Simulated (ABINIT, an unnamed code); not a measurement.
## NaHO (P4/nmm): bands and cutoff in G0W0 with ABINIT

What does each rung of G0W0 on NaHO (P4/nmm) cost, and what does it buy?

Program: ABINIT 10.8.3. Level of theory: LDA and many-body steps on it, plane waves. Results are calculated unless marked as measured.

This is a report of a sequence of runs, with most program output left out.

## (1) The structure

Symmetry: P4/nmm, No. 129, tetragonal system. Conventional cell: a = 4.410 Å, b = 4.410 Å, c = 3.215 Å, α = 90.00°, β = 90.00°, γ = 90.00°. Na has 4 O at 2.33 Å nearest. Nearest to H lie 1 O at 0.97 Å. Nearest to O lie 2 H at 0.97 to 2.25 Å and 4 Na at 2.33 Å. Farther neighbours and most contacts between anions are not listed.

Structure file:

```cif
data_structure
_symmetry_space_group_name_H-M 'P4/nmm:1'
_symmetry_Int_Tables_number 129
_cell_length_a 4.4103
_cell_length_b 4.4103
_cell_length_c 3.2154
_cell_angle_alpha 90.000
_cell_angle_beta 90.000
_cell_angle_gamma 90.000
_cell_volume 62.54
loop_
_atom_site_label
_atom_site_type_symbol
_atom_site_symmetry_multiplicity
_atom_site_Wyckoff_symbol
_atom_site_fract_x
_atom_site_fract_y
_atom_site_fract_z
_atom_site_occupancy
Na1 Na 2 a 0.00000 0.00000 0.00000 1
H1 H 2 c 0.00000 0.50000 0.53568 1
O1 O 2 c 0.00000 0.50000 0.23524 1
```

The cell and positions are those that the Materials Project relaxed with its own functionals (PBE, PBE+U or r2SCAN), kept fixed.

## (2) Empty states on the mesh, 2×2×4 mesh, 127 bands

This step: ABINIT 10.8.3; DFT, LDA, plane waves, norm-conserving pseudopotentials.

The sums over transitions need many empty states on a uniform mesh; this step solves for them.

run.abi

```
acell 3*1.0 Angstrom
rprim 
  4.410346716200 0.000000000000 0.000000000000
  0.000000000000 4.410346716200 0.000000000000
  0.000000000000 0.000000000000 3.215392708200
ntypat 3
znucl 11 1 8
natom 6
typat 1 1 2 2 3 3
xred 
  0.000000000000 0.000000000000 0.000000000000
  0.500000000000 0.500000000000 0.000000000000
  0.000000000000 0.500000000000 0.535675870000
  0.500000000000 0.000000000000 0.464324130000
  0.000000000000 0.500000000000 0.235235840000
  0.500000000000 0.000000000000 0.764764160000
pp_dirpath "pseudos"
pseudos "Na.upf, H.upf, O.upf"
ecut 38
ngkpt 2 2 4
nshiftk 1
shiftk 0 0 0
kptopt 1
chksymbreak 0
iscf -2
irdden 1
istwfk *1
nband 127
nbdbuf 10
tolwfr 1e-09
nstep 60
prtvol 0
indata_prefix "in"
outdata_prefix "out"
tmpdata_prefix "tmp"
```

On the command line:

```
$ OMP_NUM_THREADS=1 mpirun -n 4 abinit run.abi > log
```

It took 41 s on 4 MPI ranks of Arm Neoverse V2, shared host; peak memory 0.4 GiB; 2.7 min of CPU time.

Numbers from this step:

```yaml
gap: 3.194 eV
k_of_the_valence_top: 0.5, 0.5, 0
k_of_the_conduction_bottom: 0, 0, 0
least_direct_gap: 3.241 eV
k_points_computed: 9
lowest_point_of_the_top_converged_band_above_the_valence_top: 73.4424 eV
```

On this mesh the gap is 3.194 eV.

The density comes from a self-consistent run that is not shown.

## (3) Screening, 2×2×4 mesh, 28 bands, screening to 62.6 eV

The RPA dielectric matrix is built and inverted for each q.

This step: RPA screening on LDA, plane waves, norm-conserving pseudopotentials.

run.abi, as its differences from that of step 2:

```diff
@@ -24,10 +24,11 @@
 chksymbreak 0
-iscf -2
-irdden 1
 istwfk *1
-nband 127
-nbdbuf 10
-tolwfr 1e-09
-nstep 60
-prtvol 0
+occopt 1
+irdwfk 1
+optdriver 3
+nband 28
+ecuteps 2.3
+inclvkb 2
+awtr 1
+symchi 1
 indata_prefix "in"
```

It took 4 s on 4 MPI ranks; peak memory 0.72 GiB; 16 s of CPU time.

This step gave:

- ε∞ with local fields, on this mesh, along the program's q direction: 2.284
- the same without local fields: 2.431
- plasma frequency: 26.56 eV
- plane waves in the screening matrix: 69

Local fields lower ε∞ by 6 %. On a Γ-centred mesh this coarse the value itself is usually too large, while a short band sum pulls it down.

## (4) 28 bands, 62.6 eV

The self-energy is evaluated for the states that the input lists, and the levels follow from it, in one-shot runs by the linearised quasiparticle equation.

This step: G0W0 on LDA, plane waves, norm-conserving pseudopotentials.

run.abi, as its differences from that of step 3:

```diff
@@ -27,8 +27,17 @@
 irdwfk 1
-optdriver 3
+optdriver 4
 nband 28
+gwcalctyp 0
+ecutsigx 38
+symsigma 1
+nkptgw 2
+kptgw 
+  0.5000000000 0.5000000000 0.0000000000
+  0.0000000000 0.0000000000 0.0000000000
+bdgw 
+  15 18
+  15 18
 ecuteps 2.3
-inclvkb 2
-awtr 1
-symchi 1
+irdscr 1
+ppmodel 1
 indata_prefix "in"
```

Wall time 2.5 s (4 MPI ranks); peak memory 0.16 GiB.

Numbers from this step:

| Item | Value |
| --- | --- |
| G0W0 gap on the points computed | 6.553 eV |
| starting gap on the mesh | 3.194 eV |
| k of the valence top | 0.5, 0.5, 0 |
| k of the conduction bottom | 0, 0, 0 |
| Z at the valence top | 0.79 |
| Z at the conduction bottom | 0.871 |
| least direct G0W0 gap on the computed points | 6.635 eV |

The gap on the mesh goes from 3.19 eV to 6.55 eV, a correction of +3.36 eV.

## (5) Screening, 2×2×4 mesh, 57 bands, screening to 114.3 eV

This step: RPA screening on LDA, plane waves, norm-conserving pseudopotentials.

run.abi, as its differences from that of step 4:

```diff
@@ -27,17 +27,8 @@
 irdwfk 1
-optdriver 4
-nband 28
-gwcalctyp 0
-ecutsigx 38
-symsigma 1
-nkptgw 2
-kptgw 
-  0.5000000000 0.5000000000 0.0000000000
-  0.0000000000 0.0000000000 0.0000000000
-bdgw 
-  15 18
-  15 18
-ecuteps 2.3
-irdscr 1
-ppmodel 1
+optdriver 3
+nband 57
+ecuteps 4.2
+inclvkb 2
+awtr 1
+symchi 1
 indata_prefix "in"
```

The job ended after 12 s (4 MPI ranks; peak memory 0.9 GiB).

Numbers from this step:

- ε∞ with local fields, on this mesh, along the program's q direction: 2.344
- the same without local fields: 2.561
- plasma frequency: 26.56 eV
- plane waves in the screening matrix: 161

## (6) 57 bands, 114.3 eV

This step: G0W0 on LDA, plane waves, norm-conserving pseudopotentials.

run.abi, as its differences from that of step 5:

```diff
@@ -27,8 +27,17 @@
 irdwfk 1
-optdriver 3
+optdriver 4
 nband 57
+gwcalctyp 0
+ecutsigx 38
+symsigma 1
+nkptgw 2
+kptgw 
+  0.5000000000 0.5000000000 0.0000000000
+  0.0000000000 0.0000000000 0.0000000000
+bdgw 
+  15 18
+  15 18
 ecuteps 4.2
-inclvkb 2
-awtr 1
-symchi 1
+irdscr 1
+ppmodel 1
 indata_prefix "in"
```

Wall time 3.6 s (4 MPI ranks); peak memory 0.64 GiB.

Numbers from this step:

- G0W0 gap on the points computed: 6.171 eV
- starting gap on the mesh: 3.194 eV
- k of the valence top: 0.5, 0.5, 0
- k of the conduction bottom: 0, 0, 0
- Z at the valence top: 0.796
- Z at the conduction bottom: 0.87
- least direct G0W0 gap on the computed points: 6.243 eV

Against G0W0 in ABINIT (2×2×4 mesh, 28 bands, screening to 62.6 eV, Godby-Needs plasmon pole), the gap moves by −0.382 eV.

## (7) Screening, 2×2×4 mesh, 117 bands, screening to 176.9 eV

This step: RPA screening on LDA, plane waves, norm-conserving pseudopotentials.

run.abi, as its differences from that of step 6:

```diff
@@ -27,17 +27,8 @@
 irdwfk 1
-optdriver 4
-nband 57
-gwcalctyp 0
-ecutsigx 38
-symsigma 1
-nkptgw 2
-kptgw 
-  0.5000000000 0.5000000000 0.0000000000
-  0.0000000000 0.0000000000 0.0000000000
-bdgw 
-  15 18
-  15 18
-ecuteps 4.2
-irdscr 1
-ppmodel 1
+optdriver 3
+nband 117
+ecuteps 6.5
+inclvkb 2
+awtr 1
+symchi 1
 indata_prefix "in"
```

Elapsed: 31 s, on 4 MPI ranks; peak memory 1.3 GiB; 2.1 min of CPU time.

Numbers from this step:

```
ε∞ with local fields, on this mesh, along the program's q direction : 2.348
the same without local fields                                       : 2.592
plasma frequency                                                    : 26.56 eV
plane waves in the screening matrix                                 : 339
```

## (8) 117 bands, 176.9 eV

This step: G0W0 on LDA, plane waves, norm-conserving pseudopotentials.

run.abi, as its differences from that of step 7:

```diff
@@ -27,8 +27,17 @@
 irdwfk 1
-optdriver 3
+optdriver 4
 nband 117
+gwcalctyp 0
+ecutsigx 38
+symsigma 1
+nkptgw 2
+kptgw 
+  0.5000000000 0.5000000000 0.0000000000
+  0.0000000000 0.0000000000 0.0000000000
+bdgw 
+  15 18
+  15 18
 ecuteps 6.5
-inclvkb 2
-awtr 1
-symchi 1
+irdscr 1
+ppmodel 1
 indata_prefix "in"
```

Elapsed: 12 s, on 4 MPI ranks; peak memory 1.2 GiB.

This step gave:

```
G0W0 gap on the points computed              : 6.234 eV
starting gap on the mesh                     : 3.194 eV
k of the valence top                         : 0.5, 0.5, 0
k of the conduction bottom                   : 0, 0, 0
least direct G0W0 gap on the computed points : 6.303 eV
```

Against G0W0 in ABINIT (2×2×4 mesh, 57 bands, screening to 114.3 eV, Godby-Needs plasmon pole), the gap moves by +0.063 eV.

## (9) Side by side

Times are wall times on 4 MPI ranks of Arm Neoverse V2, shared host, good to a factor of about two. A run's time includes the screening step that it read.

```csv
run,mesh,bands,screening cutoff (eV),DFT gap (eV),gap on the mesh (eV),direct (eV),ε∞ used,time
"28 bands, 62.6 eV",2×2×4,28,62.6,3.194,6.553,6.635,2.28,6.5 s
"57 bands, 114.3 eV",2×2×4,57,114.3,3.194,6.171,6.243,2.34,15 s
"117 bands, 176.9 eV",2×2×4,117,176.9,3.194,6.234,6.303,2.35,43 s
```

## (10) Outcome

```json
{
 "28 bands, 62.6 eV": "6.553 eV",
 "57 bands, 114.3 eV": "6.171 eV",
 "117 bands, 176.9 eV": "6.234 eV",
 "known limits": "not at the basis limit; coarse k mesh"
}
```

What this shows: From the first rung to the last the gap moves by −0.32 eV for 6.7 times the time. The gap turns back along the series, so no limit is drawn from it. In the G0W0 runs levels were corrected at 2 k points alone, so a gap called «on the mesh» is the least over those, and an edge elsewhere would be missed. The 2×2×4 mesh is coarse for this cell, which bears on the long-range parts of exchange and screening.

[Paths, hosts, dates, memory and timing lines, banners, echoed tables and standing remarks are left out of the program output.]

[Logs are printed without paths, hosts, clocks, repeated set-up lines and the standing remarks that a program may print on its own settings, such as how far it seeks lower states.]

[Runs of the session that timed out or met a known fault of the program may be left out.]

[Hosts, paths, dates, database ids (printed as entryN), source tags and the programs' standing remarks are cut or masked in the printed files.]

[G0W0 gaps are taken among the corrected bands and points alone; a level outside them can change the order at an edge.]

[Where the unnamed code stands beside ABINIT at settings called matched, ABINIT's density can come from a denser mesh and the files from another edition; pairs whose starting gaps differed by over 0.03 eV were left out, so agreement reads better than it is.]
